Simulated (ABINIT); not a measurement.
# How the form of the self-energy moves the gap of MoSe2 (P6_3/mmc), part 2 of 2

Wanted: the gap of MoSe2 (P6_3/mmc) under several approximations, with cost.

ABINIT 10.8.3; PBE and many-body steps on it, plane waves. Known limits of the many-body steps: not at the basis limit; exchange with frozen shells missing; no spin-orbit coupling; coarse k mesh.

So far. Step 5 (G0W0, Hybertsen-Louie plasmon pole): Against G0W0 in ABINIT (3×3×1 mesh, 213 bands, screening to 152.4 eV, Godby-Needs plasmon pole), the gap moves by +0.115 eV. Step 6 (G0W0, von der Linden-Horsch plasmon pole): Against G0W0 in ABINIT (3×3×1 mesh, 213 bands, screening to 152.4 eV, Godby-Needs plasmon pole), the gap moves by +0.113 eV.

The database entry behind the starting cell has ideal inner coordinates that were not refined, so it need not match the best structure at ambient conditions.

## Step 7: G0W0, Engel-Farid plasmon pole

Level of this step: G0W0 on PBE, plane waves, norm-conserving pseudopotentials (ABINIT).

Contents of run.abi:

```
acell 3*1.0 Angstrom
rprim 
  3.287999999975 0.000000000006 0.000000000000
  -1.643999999993 2.847491527619 0.000000000000
  0.000000000000 0.000000000000 12.900000000000
ntypat 2
znucl 42 34
natom 6
typat 1 1 2 2 2 2
xred 
  0.333333333333 0.666666666667 0.250000000000
  0.666666666667 0.333333333333 0.750000000000
  0.333333333333 0.666666666667 0.625000000000
  0.666666666667 0.333333333333 0.125000000000
  0.333333333333 0.666666666667 0.875000000000
  0.666666666667 0.333333333333 0.375000000000
pp_dirpath "pseudos"
pseudos "Mo.upf, Se.upf"
ecut 39
ngkpt 3 3 1
nshiftk 1
shiftk 0 0 0
kptopt 1
chksymbreak 0
istwfk *1
occopt 1
irdwfk 1
optdriver 4
nband 213
gwcalctyp 0
ecutsigx 39
symsigma 1
nkptgw 2
kptgw 
  0.0000000000 0.0000000000 0.0000000000
  0.3333333333 0.3333333333 0.0000000000
bdgw 
  45 48
  45 48
ecuteps 5.6
irdscr 1
ppmodel 4
indata_prefix "in"
outdata_prefix "out"
tmpdata_prefix "tmp"
```

The run is started by

```bash
OMP_NUM_THREADS=1 mpirun -n 8 abinit run.abi > log
```

Numbers of over 12 decimals in the logs are rounded to 6 here.

The log of the run:

```text
.Version 10.8.3 of ABINIT. v10.8.2 released Aug 2026.

 Symmetries : space group P6_3/m m c (#194); Bravais hP (primitive hexag.)
[... echo of the input left out ...]
== DATASET  1 ==================================================================
-   mpi_nproc: 8, omp_nthreads: 1 (-1 if OMP is not activated)

--- !DatasetInfo
iteration_state: {dtset: 1, }
dimensions: {natom: 6, nkpt: 3, mband: 213, nsppol: 1, nspinor: 1, nspden: 1, mpw: 9531, }
cutoff_energies: {ecut:  39.0, pawecutdg:  -1.0, }
[...]
Band     E0 <VxcDFT>   SigX SigC(E0)      Z dSigC/dE  Sig(E)    E-E0       E
[...]
47   8.982 -17.492 -12.803  -3.924   0.787  -0.270 -16.890   0.602   9.585
       48   8.982 -17.492 -12.803  -3.924   0.787  -0.270 -16.890   0.602   9.585

== END DATASET(S) ==============================================================
================================================================================

 -outvars: echo values of variables after computation  --------
           etotal      0.0000000000E+00
            nband         213
             nkpt           3
          spgroup         194
 [... the other variables as echoed above ...]

 Calculation completed.
```

Elapsed: 9.1 s, on 8 MPI ranks of Arm Neoverse V2, shared host; peak memory 1.7 GiB.

This step gave:

```yaml
g0w0_gap_on_the_points_computed: 1.664 eV
starting_gap_on_the_mesh: 0.8833 eV
k_of_the_valence_top: 0, 0, 0
k_of_the_conduction_bottom: 0.3333, 0.3333, 0
least_direct_g0w0_gap_on_the_computed_points: 2.075 eV
```

Against G0W0 in ABINIT (3×3×1 mesh, 213 bands, screening to 152.4 eV, Godby-Needs plasmon pole), the gap moves by +0.030 eV.

## Step 8: One-shot SEX

This step: one-shot SEX on PBE, plane waves, norm-conserving pseudopotentials.

run.abi: that of step 7 with these lines changed.

```diff
@@ -29,3 +29,3 @@
 nband 213
-gwcalctyp 0
+gwcalctyp 6
 ecutsigx 39
@@ -41,3 +41,2 @@
 irdscr 1
-ppmodel 4
 indata_prefix "in"
```

The log of the run:

```text
.Version 10.8.3 of ABINIT. v10.8.2 released Aug 2026.

 Symmetries : space group P6_3/m m c (#194); Bravais hP (primitive hexag.)
[... echo of the input left out ...]
== DATASET  1 ==================================================================
-   mpi_nproc: 8, omp_nthreads: 1 (-1 if OMP is not activated)

--- !DatasetInfo
iteration_state: {dtset: 1, }
dimensions: {natom: 6, nkpt: 3, mband: 213, nsppol: 1, nspinor: 1, nspden: 1, mpw: 9531, }
cutoff_energies: {ecut:  39.0, pawecutdg:  -1.0, }
[...]
Band     E0 <VxcDFT>   SigX SigC(E0)      Z dSigC/dE  Sig(E)    E-E0       E
[...]
47   8.982 -17.492 -12.803   6.703   1.000   0.000  -6.100  11.392  20.374
       48   8.982 -17.492 -12.803   6.703   1.000   0.000  -6.100  11.392  20.374

== END DATASET(S) ==============================================================
================================================================================

 -outvars: echo values of variables after computation  --------
           etotal      0.0000000000E+00
            nband         213
             nkpt           3
          spgroup         194
 [... the other variables as echoed above ...]

 Calculation completed.
```

The job ended after 4.9 s (8 MPI ranks; peak memory 0.38 GiB; 39 s of CPU time).

Numbers from this step:

```
quasiparticle gap on the points computed              : 2.294 eV
starting gap on the mesh                              : 0.8833 eV
k of the valence top                                  : 0, 0, 0
k of the conduction bottom                            : 0.3333, 0.3333, 0
least direct quasiparticle gap on the computed points : 2.336 eV
```

Against G0W0 in ABINIT (3×3×1 mesh, 213 bands, screening to 152.4 eV, Godby-Needs plasmon pole), the gap moves by +0.660 eV.

## Step 9: One-shot COHSEX

This step: one-shot COHSEX on PBE, plane waves, norm-conserving pseudopotentials.

run.abi: that of step 8 with these lines changed.

```diff
@@ -29,3 +29,3 @@
 nband 213
-gwcalctyp 6
+gwcalctyp 7
 ecutsigx 39
```

The log of the run:

```text
.Version 10.8.3 of ABINIT. v10.8.2 released Aug 2026.

 Symmetries : space group P6_3/m m c (#194); Bravais hP (primitive hexag.)
[... echo of the input left out ...]
== DATASET  1 ==================================================================
-   mpi_nproc: 8, omp_nthreads: 1 (-1 if OMP is not activated)

--- !DatasetInfo
iteration_state: {dtset: 1, }
dimensions: {natom: 6, nkpt: 3, mband: 213, nsppol: 1, nspinor: 1, nspden: 1, mpw: 9531, }
cutoff_energies: {ecut:  39.0, pawecutdg:  -1.0, }
[...]
Band     E0 <VxcDFT>   SigX SigC(E0)      Z dSigC/dE  Sig(E)    E-E0       E
[...]
47   8.982 -17.492 -12.803  -6.318   1.000   0.000 -19.121  -1.628   7.354
       48   8.982 -17.492 -12.803  -6.318   1.000   0.000 -19.121  -1.628   7.354

== END DATASET(S) ==============================================================
================================================================================

 -outvars: echo values of variables after computation  --------
           etotal      0.0000000000E+00
            nband         213
             nkpt           3
          spgroup         194
 [... the other variables as echoed above ...]

 Calculation completed.
```

It took 5 s on 8 MPI ranks; peak memory 0.38 GiB; 39 s of CPU time.

This step gave:

```
quasiparticle gap on the points computed              : 1.680 eV
starting gap on the mesh                              : 0.8833 eV
k of the valence top                                  : 0, 0, 0
k of the conduction bottom                            : 0.3333, 0.3333, 0
least direct quasiparticle gap on the computed points : 2.161 eV
```

Against G0W0 in ABINIT (3×3×1 mesh, 213 bands, screening to 152.4 eV, Godby-Needs plasmon pole), the gap moves by +0.046 eV.

## Step 10: One-shot Hartree-Fock

This step: one-shot Hartree-Fock on PBE, plane waves, norm-conserving pseudopotentials.

run.abi: that of step 9 with these lines changed.

```diff
@@ -28,4 +28,4 @@
 optdriver 4
-nband 213
-gwcalctyp 7
+nband 50
+gwcalctyp 5
 ecutsigx 39
@@ -39,4 +39,4 @@
   45 48
-ecuteps 5.6
-irdscr 1
+ixc_sigma 40
+fftgw 31
 indata_prefix "in"
```

The log of the run:

```text
.Version 10.8.3 of ABINIT. v10.8.2 released Aug 2026.

 Symmetries : space group P6_3/m m c (#194); Bravais hP (primitive hexag.)
[... echo of the input left out ...]
== DATASET  1 ==================================================================
-   mpi_nproc: 8, omp_nthreads: 1 (-1 if OMP is not activated)

--- !DatasetInfo
iteration_state: {dtset: 1, }
dimensions: {natom: 6, nkpt: 3, mband: 50, nsppol: 1, nspinor: 1, nspden: 1, mpw: 9531, }
cutoff_energies: {ecut:  39.0, pawecutdg:  -1.0, }
[...]
Band     E0 <VxcDFT>   SigX SigC(E0)      Z dSigC/dE  Sig(E)    E-E0       E
[...]
47   8.982 -17.492 -12.803   0.000   1.000   0.000 -12.803   4.689  13.672
       48   8.982 -17.492 -12.803   0.000   1.000   0.000 -12.803   4.689  13.672

== END DATASET(S) ==============================================================
================================================================================

 -outvars: echo values of variables after computation  --------
           etotal      0.0000000000E+00
            nband          50
             nkpt           3
          spgroup         194
 [... the other variables as echoed above ...]

 Calculation completed.
```

Elapsed: 4.7 s, on 8 MPI ranks; peak memory 0.38 GiB.

This step gave:

- quasiparticle gap on the points computed: 6.790 eV
- starting gap on the mesh: 0.8833 eV
- k of the valence top: 0, 0, 0
- k of the conduction bottom: 0.3333, 0.3333, 0
- least direct quasiparticle gap on the computed points: 7.283 eV

Against G0W0 in ABINIT (3×3×1 mesh, 213 bands, screening to 152.4 eV, Godby-Needs plasmon pole), the gap moves by +5.156 eV.

## Step 11: Side by side

Times are wall times on 8 MPI ranks of Arm Neoverse V2, shared host, good to a factor of about two. A run's time includes the screening step that it read.

| run | mesh | bands | screening cutoff (eV) | DFT gap (eV) | gap on the mesh (eV) | direct (eV) | ε∞ used | time |
| --- | --- | --- | --- | --- | --- | --- | --- | --- |
| G0W0, Godby-Needs plasmon pole | 3×3×1 | 213 | 152.4 | 0.883 | 1.634 | 2.042 | 18.58 | 55 s |
| G0W0, Hybertsen-Louie plasmon pole | 3×3×1 | 213 | 152.4 | 0.883 | 1.749 | 2.157 | 18.58 | 54 s |
| G0W0, von der Linden-Horsch plasmon pole | 3×3×1 | 213 | 152.4 | 0.883 | 1.747 | 2.160 | 18.58 | 51 s |
| G0W0, Engel-Farid plasmon pole | 3×3×1 | 213 | 152.4 | 0.883 | 1.664 | 2.075 | 18.58 | 51 s |
| one-shot SEX | 3×3×1 | 213 | 152.4 | 0.883 | 2.294 | 2.336 | 18.58 | 47 s |
| one-shot COHSEX | 3×3×1 | 213 | 152.4 | 0.883 | 1.680 | 2.161 | 18.58 | 47 s |
| one-shot Hartree-Fock | 3×3×1 | - | - | 0.883 | 6.790 | 7.283 | - | 4.7 s |

## Step 12: Results

* G0W0, Godby-Needs plasmon pole: 1.634 eV
* G0W0, Hybertsen-Louie plasmon pole: 1.749 eV
* G0W0, von der Linden-Horsch plasmon pole: 1.747 eV
* G0W0, Engel-Farid plasmon pole: 1.664 eV
* one-shot SEX: 2.294 eV
* one-shot COHSEX: 1.680 eV
* one-shot Hartree-Fock: 6.790 eV
* known limits: not at the basis limit; exchange with frozen shells missing; no spin-orbit coupling; coarse k mesh

G0W0, Hybertsen-Louie plasmon pole: +0.115 eV against G0W0, Godby-Needs plasmon pole. G0W0, von der Linden-Horsch plasmon pole: +0.113 eV against G0W0, Godby-Needs plasmon pole. G0W0, Engel-Farid plasmon pole: +0.030 eV against G0W0, Godby-Needs plasmon pole. One-shot SEX: +0.660 eV against G0W0, Godby-Needs plasmon pole. One-shot COHSEX: +0.046 eV against G0W0, Godby-Needs plasmon pole. One-shot Hartree-Fock: +5.156 eV against G0W0, Godby-Needs plasmon pole. Bare exchange alone opens the gap to 6.79 eV; against G0W0, correlation takes back 5.16 eV. Bands and cutoff are finite, so the gap is not at the basis limit. The miss can reach some tenths of an eV and take either sign; the mesh is an error of its own. In the G0W0 runs levels were corrected at 2 k points alone, so a gap called «on the mesh» is the least over those, and an edge elsewhere would be missed. The 3×3×1 mesh is coarse for this cell, which bears on the long-range parts of exchange and screening. The norm-conserving file of at least one element keeps a d shell over frozen s and p shells of the same row. Exchange with those shells is missing from the self-energy, an error of 0.3 to 0.9 eV in cases checked, whose sign depends on which edge lies on those atoms. The many-body steps are scalar-relativistic: spin-orbit coupling is not in them.

[Paths, hosts, dates, memory and timing lines, banners, echoed tables and standing remarks are left out of the program output.]

[Logs are printed without paths, hosts, clocks, repeated set-up lines and the standing remarks that a program may print on its own settings, such as how far it seeks lower states.]

[Runs of the session that timed out or met a known fault of the program may be left out.]

[Hosts, paths, dates, database ids (printed as entryN), source tags and the programs' standing remarks are cut or masked in the printed files.]

[G0W0 gaps are taken among the corrected bands and points alone; a level outside them can change the order at an edge.]

[Where the unnamed code stands beside ABINIT at settings called matched, ABINIT's density can come from a denser mesh and the files from another edition; pairs whose starting gaps differed by over 0.03 eV were left out, so agreement reads better than it is.]
